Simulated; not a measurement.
**SrHfO3 (Pm-3m): converging the G0W0 gap**

Wanted: a G0W0 gap for SrHfO3 (Pm-3m) that is converged in bands and cutoff, or an estimate of the limit.

Calculated with an electronic-structure code; G0W0 on LDA, plane waves, PAW.

Most raw output is cut from this account.

## (1) The structure

It takes space group Pm-3m (No. 221, cubic). The conventional cell has a = 4.114 Å, b = 4.114 Å, c = 4.114 Å, α = 90.00°, β = 90.00°, γ = 90.00°. Nearest to Sr lie 12 O at 2.91 Å. Nearest to Hf lie 6 O at 2.06 Å. Nearest to O lie 2 Hf at 2.06 Å and 4 Sr at 2.91 Å. Farther neighbours and most contacts between anions are not listed.

Structure file:

```cif
data_structure
_symmetry_space_group_name_H-M 'Pm-3m'
_symmetry_Int_Tables_number 221
_cell_length_a 4.1138
_cell_length_b 4.1138
_cell_length_c 4.1138
_cell_angle_alpha 90.000
_cell_angle_beta 90.000
_cell_angle_gamma 90.000
_cell_volume 69.62
loop_
_atom_site_label
_atom_site_type_symbol
_atom_site_symmetry_multiplicity
_atom_site_Wyckoff_symbol
_atom_site_fract_x
_atom_site_fract_y
_atom_site_fract_z
_atom_site_occupancy
Sr1 Sr 1 b 0.50000 0.50000 0.50000 1
Hf1 Hf 1 a 0.00000 0.00000 0.00000 1
O1 O 3 d 0.50000 0.00000 0.00000 1
```

The cell and positions come from the Crystallography Open Database and are kept as given unless a step says otherwise. Spin-orbit coupling is left out unless a step names it. The default PAW set here is soft_1. Its files were made with PBE; for other functionals the partial waves and projectors stay those of PBE.

## (2) 90 empty bands, screening to 69 eV

Now the one-shot GW correction: screening in the RPA, then the self-energy of the levels asked for.

input.yaml

```yaml
crystal:
  lattice:
    - [4.1138, 0.0, 0.0]
    - [0.0, 4.1138, 0.0]
    - [0.0, 0.0, 4.1138]
  atoms:
    - { symbol: Sr, position: [0.5, 0.5, 0.5] }
    - { symbol: Hf, position: [0.0, 0.0, 0.0] }
    - { symbol: O, position: [0.5, 0.0, 0.0] }
    - { symbol: O, position: [0.0, 0.5, 0.0] }
    - { symbol: O, position: [0.0, 0.0, 0.5] }
kpoints:
  mp_grid: { grid: [4, 4, 4] }
hamiltonian:
  xc: lda
  pseudopotentials: { kind: paw, paw: { folder: "./paw" } }
scf:
  occupations: { method: fixed }
gw:
  n_empty_bands: 90
  ecut_chi: 69
  qp_bands: [v2, c2]
  qp_kpoints: band_edges
  screening: { model: contour_deformation }
```

Started as:

```console
dft run input.yaml --threads 3 --pin off --max-ram 92160MiB --backend cuda --events-out ev --progress --plain --runs-dir out --devices 1 --max-vram 13GiB
```

It took 20 s on 1 × NVIDIA H100 80GB HBM3 (shared by 6 runs) with 3 threads of AMD EPYC 7R13 (Zen 3), shared host; peak memory 1 GiB; 5.8 s of CPU time.

Numbers from this step:

- bands summed: 117
- RPA ε∞ on this mesh (eigenvalues): 4.482, 4.482, 4.482
- plane waves in the screening matrix: 81
- q-points in the mesh: 64
- G0W0 gap on the mesh: 5.390 eV
- k of the valence top: -0.5, -0.5, -0.5
- k of the conduction bottom: 0, 0, 0
- starting gap on the mesh: 3.639 eV
- Z at the valence top: 0.7613
- Z at the conduction bottom: 0.8284
- least direct G0W0 gap on the computed points: 5.645 eV

The gap on the mesh goes from 3.64 eV to 5.39 eV, a correction of +1.75 eV. Between the two edge states, bare exchange in place of the xc potential would open the gap by 10.67 eV, and correlation takes back 8.92 eV.

## (3) 256 empty bands, screening to 138 eV

Another rung: the empty bands reach about as high as the screening cutoff, so the two stay in balance.

input.yaml, as its differences from that of step 2:

```diff
@@ -19,4 +19,4 @@
 gw:
-  n_empty_bands: 90
-  ecut_chi: 69
+  n_empty_bands: 256
+  ecut_chi: 138
   qp_bands: [v2, c2]
```

It took 21 s on 1 × NVIDIA H100 80GB HBM3 (shared by 6 runs) with 3 threads; peak memory 1.2 GiB.

This step gave:

```yaml
bands_summed: 283
rpa_eps_infinity_on_this_mesh_eigenvalues: 4.443, 4.443, 4.443
plane_waves_in_the_screening_matrix: 251
q_points_in_the_mesh: 64
g0w0_gap_on_the_mesh: 5.419 eV
k_of_the_valence_top: -0.5, -0.5, -0.5
k_of_the_conduction_bottom: 0, 0, 0
starting_gap_on_the_mesh: 3.639 eV
z_at_the_valence_top: 0.7536
z_at_the_conduction_bottom: 0.8256
least_direct_g0w0_gap_on_the_computed_points: 5.683 eV
```

Against the run with 4×4×4 mesh, 90 empty bands, screening to 69 eV, the gap moves by +0.03 eV.

## (4) 551 empty bands, screening to 230 eV

input.yaml, as its differences from that of step 3:

```diff
@@ -19,4 +19,4 @@
 gw:
-  n_empty_bands: 256
-  ecut_chi: 138
+  n_empty_bands: 551
+  ecut_chi: 230.0
   qp_bands: [v2, c2]
```

Wall time 14 s (1 × NVIDIA H100 80GB HBM3 (shared by 6 runs) with 3 threads); peak memory 1.6 GiB; 14 s of CPU time.

This step gave:

```
bands summed                                 : 578
RPA ε∞ on this mesh (eigenvalues)            : 4.422, 4.422, 4.422
plane waves in the screening matrix          : 515
G0W0 gap on the mesh                         : 5.518 eV
k of the valence top                         : -0.5, -0.5, -0.5
k of the conduction bottom                   : 0, 0, 0
starting gap on the mesh                     : 3.639 eV
least direct G0W0 gap on the computed points : 5.795 eV
```

Against the run with 4×4×4 mesh, 256 empty bands, screening to 138 eV, the gap moves by +0.10 eV.

## (5) Changing the frequency model: 4×4×4 mesh, 256 empty bands, screening to 138 eV, plasmon pole

A plasmon pole stands in for the full frequency dependence of the screening; this run shows what that costs in accuracy. Bands and cutoff differ from the step before, so it is read against an earlier run that matches them.

input.yaml, as its differences from that of step 4:

```diff
@@ -19,6 +19,6 @@
 gw:
-  n_empty_bands: 551
-  ecut_chi: 230.0
+  n_empty_bands: 256
+  ecut_chi: 138
   qp_bands: [v2, c2]
   qp_kpoints: band_edges
-  screening: { model: contour_deformation }
+  screening: { model: godby_needs }
```

Elapsed: 24 s, on 1 × NVIDIA H100 80GB HBM3 (shared by 6 runs) with 3 threads; peak memory 1.4 GiB.

This step gave:

```yaml
bands_summed: 283
plasmon_pole_fit_frequency: 32.70 eV
rpa_eps_infinity_on_this_mesh_eigenvalues: 4.443, 4.443, 4.443
plane_waves_in_the_screening_matrix: 251
g0w0_gap_on_the_mesh: 5.398 eV
k_of_the_valence_top: -0.5, -0.5, -0.5
k_of_the_conduction_bottom: 0, 0, 0
starting_gap_on_the_mesh: 3.639 eV
least_direct_g0w0_gap_on_the_computed_points: 5.655 eV
```

Against the run with 4×4×4 mesh, 256 empty bands, screening to 138 eV, the gap moves by −0.02 eV.

## (6) Changing the files: 4×4×4 mesh, 256 empty bands, screening to 138 eV, hard PAW files

Other atomic data (hard PAW) test the pseudisation: the cutoff goes from 420 to 930 eV, with the same valence electrons.

input.yaml, as its differences from that of step 5:

```diff
@@ -15,3 +15,3 @@
   xc: lda
-  pseudopotentials: { kind: paw, paw: { folder: "./paw" } }
+  pseudopotentials: { kind: paw, source: dft }
 scf:
@@ -23,2 +23,2 @@
   qp_kpoints: band_edges
-  screening: { model: godby_needs }
+  screening: { model: contour_deformation }
```

Elapsed: 30 s, on 1 × NVIDIA H100 80GB HBM3 (shared by 6 runs) with 3 threads; peak memory 1.4 GiB; 14 s of CPU time.

Numbers from this step:

| Quantity | Value |
| --- | --- |
| bands summed | 283 |
| RPA ε∞ on this mesh (eigenvalues) | 4.446, 4.446, 4.446 |
| plane waves in the screening matrix | 251 |
| G0W0 gap on the mesh | 5.429 eV |
| k of the valence top | -0.5, -0.5, -0.5 |
| k of the conduction bottom | 0, 0, 0 |
| starting gap on the mesh | 3.633 eV |
| least direct G0W0 gap on the computed points | 5.688 eV |

Against the run with 4×4×4 mesh, 256 empty bands, screening to 138 eV, the gap moves by +0.011 eV.

## (7) Side by side

Times are wall times on 1 × NVIDIA H100 80GB HBM3 (shared by 6 runs) with 3 threads of AMD EPYC 7R13 (Zen 3), shared host, good to a factor of about two.

| mesh | files | frequency | bands summed | cutoff (eV) | start (eV) | G0W0 (eV) | time | host memory (GiB) |
| --- | --- | --- | --- | --- | --- | --- | --- | --- |
| 4×4×4 | default PAW | contour deformation | 117 | 69 | 3.639 | 5.390 | 20 s | 1.0 |
| 4×4×4 | default PAW | contour deformation | 283 | 138 | 3.639 | 5.419 | 21 s | 1.2 |
| 4×4×4 | default PAW | contour deformation | 578 | 230 | 3.639 | 5.518 | 14 s | 1.6 |
| 4×4×4 | default PAW | plasmon pole | 283 | 138 | 3.639 | 5.398 | 24 s | 1.4 |
| 4×4×4 | hard PAW | contour deformation | 283 | 138 | 3.633 | 5.429 | 30 s | 1.4 |

The parts of the quasiparticle energy at the two band edges (eV; QP = start + Σx + Σc − Vxc):

| run | edge | start | Σx | Σc | Vxc | Z | QP |
| --- | --- | --- | --- | --- | --- | --- | --- |
| 117 bands | valence top | 10.02 | -25.64 | 4.66 | -20.74 | 0.76 | 9.79 |
| 117 bands | conduction bottom | 13.66 | -9.76 | -4.26 | -15.53 | 0.83 | 15.18 |
| 283 bands | valence top | 10.02 | -25.64 | 4.34 | -20.74 | 0.75 | 9.47 |
| 283 bands | conduction bottom | 13.66 | -9.76 | -4.55 | -15.53 | 0.83 | 14.89 |
| 578 bands | valence top | 10.02 | -25.64 | 4.13 | -20.74 | 0.75 | 9.25 |
| 578 bands | conduction bottom | 13.66 | -9.76 | -4.67 | -15.53 | 0.82 | 14.77 |

## (8) What came out

```
117 bands, 69 eV                    : 5.390 eV
283 bands, 138 eV                   : 5.419 eV
578 bands, 230 eV                   : 5.518 eV
estimated limit in bands and cutoff : 5.61 eV
mesh and start                      : 4×4×4, LDA
```

In words: A line in one over the bands through the two highest rungs gives 5.61 eV, +0.10 eV from the top rung; the pair below gives 5.44 eV, so the estimate is still climbing. The rungs stand 0.22 eV (117 bands), 0.19 eV (283 bands) and 0.10 eV (578 bands) from it. From 117 to 578 bands the gap moves by +0.13 eV. Σc changes by −0.54 eV at the valence top and −0.41 eV at the conduction bottom, so the levels themselves move more than the gap between them. The plasmon-pole model gives −0.02 eV against contour deformation, 1 % of the correction, and saved no time in this program. Hard PAW files move the gap by +0.01 eV at equal bands and cutoff, −0.01 eV of it in the start. The 4×4×4 mesh is coarse for this cell (its supercell is 16 Å along the shortest edge). The RPA ε∞ on it, from the LDA start, is 4.42; such meshes misread the long-range screening, most where the gap is narrow. This is the ideal cubic cell; many perovskites, halides above all, are cubic only on average, and local tilts or off-centring can widen the gap. The many-body steps are scalar-relativistic: spin-orbit coupling is not in them.

[Paths, hosts, dates, memory and timing lines, banners, echoed tables and standing remarks are left out of the program output.]

[Logs are printed without paths, hosts, clocks, repeated set-up lines and the standing remarks that a program may print on its own settings, such as how far it seeks lower states.]

[Runs of the session that timed out or met a known fault of the program may be left out.]

[Cells called generated may have been cut or substituted from an entry of the Crystallography Open Database or the Materials Project.]

[Hosts, paths, dates, database ids (printed as entryN), source tags and the programs' standing remarks are cut or masked in the printed files.]
